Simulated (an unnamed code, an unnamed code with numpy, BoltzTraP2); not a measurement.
**How the level of theory moves the band edges of O**

Wanted: gap, extrema and masses of O under several levels of theory at one cell.

Calculated with the unnamed code; DFT PBEsol, scalar-relativistic, plane waves, PAW, in the first sound run; inputs show where later runs differ.

## (1) The starting structure

It takes space group C2/m (No. 12, monoclinic). The conventional cell has a = 6.456 Å, b = 3.782 Å, c = 5.060 Å, α = 90.00°, β = 125.17°, γ = 90.00°. Nearest to O lie 1 O at 1.21 Å.

## (2) Relaxing the structure

Gaps and masses hang on the geometry, which is therefore relaxed at this level first.

Input file input.yaml:

```yaml
crystal:
  lattice:
    - [3.2272475372, -1.8911116518, -0.0797382374]
    - [3.2272475372, 1.8911116518, -0.0797382374]
    - [-2.811692269, 0.0, 4.2066417988]
  atoms:
    - { symbol: O, position: [0.016318139, 0.016318139, 0.1303685839], spin: 0.61 }
    - { symbol: O, position: [0.983681861, 0.983681861, 0.8696314161], spin: 0.61 }
kpoints:
  mp_grid: { grid: [10, 10, 8] }
hamiltonian:
  xc: pbesol
scf:
  occupations: { method: gaussian, width: 0.02 }
output:
  forces: true
  stress: true
  eigenvalues: true
  populations: true
  write_density: true
  write_potential: true
  elf: true
  volumetric_format: npy
magnetization:
  spin_polarized: true
relax:
  adjacent_minimum: "off"
  f_tol: 0.005
  max_steps: 80
  cell: { stress_tol: 0.05 }
```

Command:

```bash
$ dft run input.yaml --threads 2 --pin off --max-ram 5120MiB --backend cpu --events-out ev --progress --plain --runs-dir out
```

Numbers of over 12 decimals in the logs are rounded to 6 here.

The program printed:

```text
Engine: dft, x86_64-unknown-linux-gnu
Pseudopotentials: kind: paw
Pseudopotential: O, paw, valence charge 6, recommended cutoff 420 eV (normal), O.paw
Functional definition: PBEsol
  exchange = pbesol_x
  correlation = pbesol_c
Crystal: 2 atoms, lattice volume = 50.499 Å³
[...]
- [3.2272475372, 1.8911116518, -0.0797382374]
    - [-2.811692269, 0.0, 4.2066417988]
  atoms:
    - { symbol: O, position: [0.016318, 0.016318, 0.1303685839] }
    - { symbol: O, position: [0.983682, 0.983682, 0.869631] }
--- Löwdin populations: 2 sites ---
  site symbol       q [e]    m [muB]
     0      O      5.9462     0.9953
     1      O      5.9462     0.9953
  spilling = 0.008964 (of n_electrons = 12.000000)
[key lines of the parts left out:]
SCF converged after 3 iterations
Magnetization: 2.0000 μB (7.0000 up, 5.0000 down)
Free energy (F): -1116.581362 eV
Fermi energy:    -1.910766 eV
P = ⅓ Tr σ = 0.0121 GPa (0.121 kbar)
```

Wall time 13 s (2 threads of Intel Xeon Platinum 8375C at 2.90GHz (Ice Lake), shared host); peak memory 0.56 GiB.

Little changed from the start: no atom moved by 0.005 Å and no cell edge by 0.1 %.

Numbers from this step:

- free energy: -1116.5814 eV
- magnetization: 2.000 μB
- absolute magnetization: 2.035 μB
- site moments: 0.5513, 0.5513 μB
- pressure: 0.01207 GPa
- energy per atom: -558.2907 eV
- volume per atom: 25.25 Å³
- gap by spin: 6.082, 6.675 eV
- VBM k: -0.5, -0.5, 0
- CBM k: 0, -0.5, -0.5
- gap on the ground-state mesh: 1.826 eV
- direct gap on the ground-state mesh: 1.955 eV

## (3) Effective masses

Central differences along 13 directions give the curvature at each extremum. Two step lengths are used, which the caption names.

input.yaml, the sections that differ from step 2:

```yaml
scf:
  occupations: { method: gaussian, width: 0.01 }
  n_extra_bands: 8
output:
  eigenvalues: true
  populations: true
  eigenstates:
    kpoints:
      - [0.0, -0.5, -0.5]
      - [0.004109059, -0.495890941, -0.503579958]
      - [-0.002407838, -0.497592162, -0.5]
      - [-0.000101526, -0.500101526, -0.494643937]
      - [0.001202945, -0.495391858, -0.502531412]
      - [0.004608142, -0.498797055, -0.502531412]
      - [0.002833754, -0.497166246, -0.498744104]
      - [0.002977333, -0.497022667, -0.506318721]
      [... 204 more points cut here ...]
checkpoint:
  read: start.run
  write: ck
  compress: false
  write_wavefunctions: false
  write_every: 100000
# crystal, kpoints, hamiltonian, magnetization: as in step 2
# relax: removed
```

The program printed:

```text
[...]
k-point 2 ↑: bands = [... 2 lower, -9.8961, -9.5705, -9.5639, -3.0444, -2.8991, 3.4308, 6.5207, 8.8996, ... 4 higher]
  k-point 226 ↓: bands = [... 2 lower, -8.7257, -8.1229, -7.8096, -0.8529, -0.6529, 5.7344, 7.1118, 9.4426, ... 4 higher]
--- Löwdin populations: 2 sites ---
  site symbol       q [e]    m [muB]
     0      O      5.9462     0.9953
     1      O      5.9462     0.9953
  spilling = 0.008964 (of n_electrons = 12.000000)
[key lines of the parts left out:]
SCF converged after 2 iterations
Magnetization: 2.0000 μB (7.0000 up, 5.0000 down)
Free energy (F): -1116.581419 eV
Fermi energy:    -1.910730 eV
```

The job ended after 7.1 s (2 threads; peak memory 0.54 GiB; 13 s of CPU time).

Numbers from this step:

* gap by spin: 6.081, 6.675 eV
* gap: 1.826 eV
* least direct gap at the extrema: 1.972 eV

Principal masses from central differences at 0.008 and 0.03 1/Å; none where several bands meet, where no mass tensor could be fitted or where the gap at the point is too small for a parabola. Band extrema:

```csv
band,point,k1,k2,k3,valleys in the zone,degeneracy,E - E_VBM (eV),direct gap there (eV),m1 (m_e),m2 (m_e),m3 (m_e),DOS mass of one valley (m_e),conductivity mass (m_e),non-parabolicity (1/eV)
conduction,L_2,0,-0.5,-0.5,2,1,1.826,1.972,3.06,4.14,18.3,6.14,4.81,-
conduction,Γ,0,0,0,1,1,1.951,2.056,5.6,7.97,14.1,8.57,8,-
conduction,M_2,-0.5,-0.5,-0.5,1,1,1.971,2.073,4.73,11.7,57.6,14.7,9.56,-
valence,Y_2,-0.5,-0.5,0,1,1,0,2.167,-,-,-,-,-,-
```

At this level the gap is 1.83 eV. The cell carries a net spin moment of 2.00 μB and an absolute one of 2.04 μB.

## (4) Self-consistent run, r2SCAN

The same cell under r2SCAN, with the cutoff that its files recommend.

This step: DFT r2SCAN, scalar-relativistic, plane waves, PAW (unnamed code).

input.yaml, the sections that differ from step 3:

```yaml
hamiltonian:
  xc: r2scan
scf:
  occupations: { method: gaussian, width: 0.01 }
output:
  forces: true
  stress: true
  eigenvalues: true
  populations: true
# crystal, kpoints, magnetization: as in step 3
# checkpoint: removed
```

The program printed:

```text
[...]
Crystal: 2 atoms, lattice volume = 50.499 Å³
Basis set: ecut = 500 eV, 1259 PW (Γ), exchange–correlation on 120×120×160 points (64 copies of the dense FFT grid, shifted against one another)
Bands: 11, of which v1, the nominal top of the filled ones, is band 6 counted from 1 (5 counted from 0)
Symmetry: 4 space group operations
[...]
k-point 2 ↑: bands = [... 2 lower, -10.4936, -10.4164, -10.3864, -3.8057, -3.6721, 3.7502, 6.9105, 9.3702, ... 1 higher]
  k-point 226 ↓: bands = [... 2 lower, -9.2378, -8.3160, -7.9905, -0.4770, -0.2628, 6.3853, 7.7647, 10.1719, ... 1 higher]
--- Löwdin populations: 2 sites ---
  site symbol       q [e]    m [muB]
     0      O      5.9469     0.9935
     1      O      5.9469     0.9935
  spilling = 0.008852 (of n_electrons = 12.000000)
[key lines of the parts left out:]
SCF converged after 11 iterations
Magnetization: 2.0000 μB (7.0000 up, 5.0000 down)
Free energy (F): -1131.999298 eV
Fermi energy:    -2.117919 eV
P = ⅓ Tr σ = -0.6109 GPa (-6.109 kbar)
```

Wall time 17 s (2 threads); peak memory 0.73 GiB.

Numbers from this step:

```yaml
free_energy: -1131.9993 eV
absolute_magnetization: 2.077 μB
site_moments: 0.5766, 0.5766 μB
pressure: -0.6109 GPa
energy_per_atom: -565.9996 eV
gap_by_spin: 7.191, 7.214 eV
gap_on_the_ground_state_mesh: 2.964 eV
direct_gap_on_the_ground_state_mesh: 3.094 eV
```

At this level the gap is 2.96 eV on the k-mesh of the self-consistent run, which can miss the band edges. The cell carries a net spin moment of 2.00 μB and an absolute one of 2.08 μB.

## (5) Curvature at the band edges, r2SCAN

Input file input.yaml:

```yaml
crystal:
  lattice:
    - [3.2272475372, -1.8911116518, -0.0797382374]
    - [3.2272475372, 1.8911116518, -0.0797382374]
    - [-2.811692269, 0.0, 4.2066417988]
  atoms:
    - { symbol: O, position: [0.016318139, 0.016318139, 0.1303685839], spin: 0.63 }
    - { symbol: O, position: [0.983681861, 0.983681861, 0.8696314161], spin: 0.63 }
kpoints:
  mp_grid: { grid: [10, 10, 8] }
hamiltonian:
  xc: r2scan
scf:
  occupations: { method: gaussian, width: 0.01 }
  n_extra_bands: 8
output:
  eigenvalues: true
  populations: true
  eigenstates:
    kpoints:
      - [0.0, -0.5, -0.5]
      - [0.004109059, -0.495890941, -0.503579958]
      - [-0.002407838, -0.497592162, -0.5]
      - [-0.000101526, -0.500101526, -0.494643937]
      - [0.001202945, -0.495391858, -0.502531412]
      - [0.004608142, -0.498797055, -0.502531412]
      - [0.002833754, -0.497166246, -0.498744104]
      - [0.002977333, -0.497022667, -0.506318721]
      [... 204 more points cut here ...]
magnetization:
  spin_polarized: true
checkpoint:
  read: start.run
  write: ck
  compress: false
  write_wavefunctions: false
  write_every: 100000
```

The program printed:

```text
[...]
k-point 2 ↑: bands = [... 2 lower, -10.4936, -10.4163, -10.3864, -3.8057, -3.6720, 3.7502, 6.9105, 9.3702, ... 4 higher]
  k-point 226 ↓: bands = [... 2 lower, -9.2378, -8.3160, -7.9905, -0.4770, -0.2628, 6.3853, 7.7647, 10.1719, ... 4 higher]
--- Löwdin populations: 2 sites ---
  site symbol       q [e]    m [muB]
     0      O      5.9469     0.9935
     1      O      5.9469     0.9935
  spilling = 0.008852 (of n_electrons = 12.000000)
[key lines of the parts left out:]
SCF converged after 2 iterations
Magnetization: 2.0000 μB (7.0000 up, 5.0000 down)
Free energy (F): -1131.999298 eV
Fermi energy:    -2.117887 eV
```

Elapsed: 13 s, on 2 threads; peak memory 0.69 GiB; 25 s of CPU time.

This step gave:

* gap: 2.964 eV
* least direct gap at the extrema: 3.101 eV

Principal masses from central differences at 0.008 and 0.03 1/Å; none where several bands meet, where no mass tensor could be fitted or where the gap at the point is too small for a parabola. Band extrema:

| band | point | k1 | k2 | k3 | valleys in the zone | degeneracy | E - E_VBM (eV) | direct gap there (eV) | m1 (m_e) | m2 (m_e) | m3 (m_e) | DOS mass of one valley (m_e) | conductivity mass (m_e) | non-parabolicity (1/eV) |
| --- | --- | --- | --- | --- | --- | --- | --- | --- | --- | --- | --- | --- | --- | --- |
| conduction | L_2 | 0 | -0.5 | -0.5 | 2 | 1 | 2.964 | 3.101 | 2.9 | 3.87 | 16.4 | 5.69 | 4.52 | - |
| conduction | Γ | 0 | 0 | 0 | 1 | 1 | 3.103 | 3.202 | 5.51 | 9.38 | 19.9 | 10.1 | 8.86 | - |
| conduction | M_2 | -0.5 | -0.5 | -0.5 | 1 | 1 | 3.123 | 3.217 | 4.76 | 10.1 | 54.1 | 13.7 | 9.15 | - |
| valence | Y_2 | -0.5 | -0.5 | 0 | 1 | 1 | 0 | 3.329 | 4.98 | 9.44 | 37.7 | 12.1 | 9.01 | - |

The gap goes from 1.83 eV at the first level to 2.96 eV.

## (6) The levels side by side

This step: a comparison of the levels above (unnamed code with numpy post-processing).

Conductivity masses. Electrons: thermal values at 300 K, over all valleys and branches. Holes: thermal values at 300 K, over all valleys and branches. CPU times add up the ground-state, band and mass runs of each level on shared hosts; where the first level's ground state is a relaxation, they do not compare like with like.

```csv
level,gap (eV),VBM,CBM,electron conductivity mass (mₑ),hole conductivity mass (mₑ),CPU (s)
"PBEsol, PAW",1.826,Y2,L2,7.48,16,55
"r2SCAN, PAW",2.964,Y2,L2,6.74,18.4,92
```

## (7) Summary of results

```
PBEsol, PAW : gap 1.83 eV, Y2 to L2, electron conductivity mass 7.48 mₑ
r2SCAN, PAW : gap 2.96 eV, Y2 to L2, electron conductivity mass 6.74 mₑ
```

In words: The electron mass moves less than the gap (6.7 to 7.5 mₑ), so the choice among these levels matters little for it. Every level here is semilocal, and such functionals tend to give gaps that are too small, so their spread is no measure of the error. All levels share one cell, so the differences come from the level of theory, with the cutoffs and files that go with it.

[Launcher and loader lines and one remark on files are left out of these logs.]

[Logs are printed without paths, hosts, clocks, repeated set-up lines and the standing remarks that a program may print on its own settings, such as how far it seeks lower states.]

[Hosts, paths, dates, database ids (printed as entryN), source tags and the programs' standing remarks are cut or masked in the printed files.]
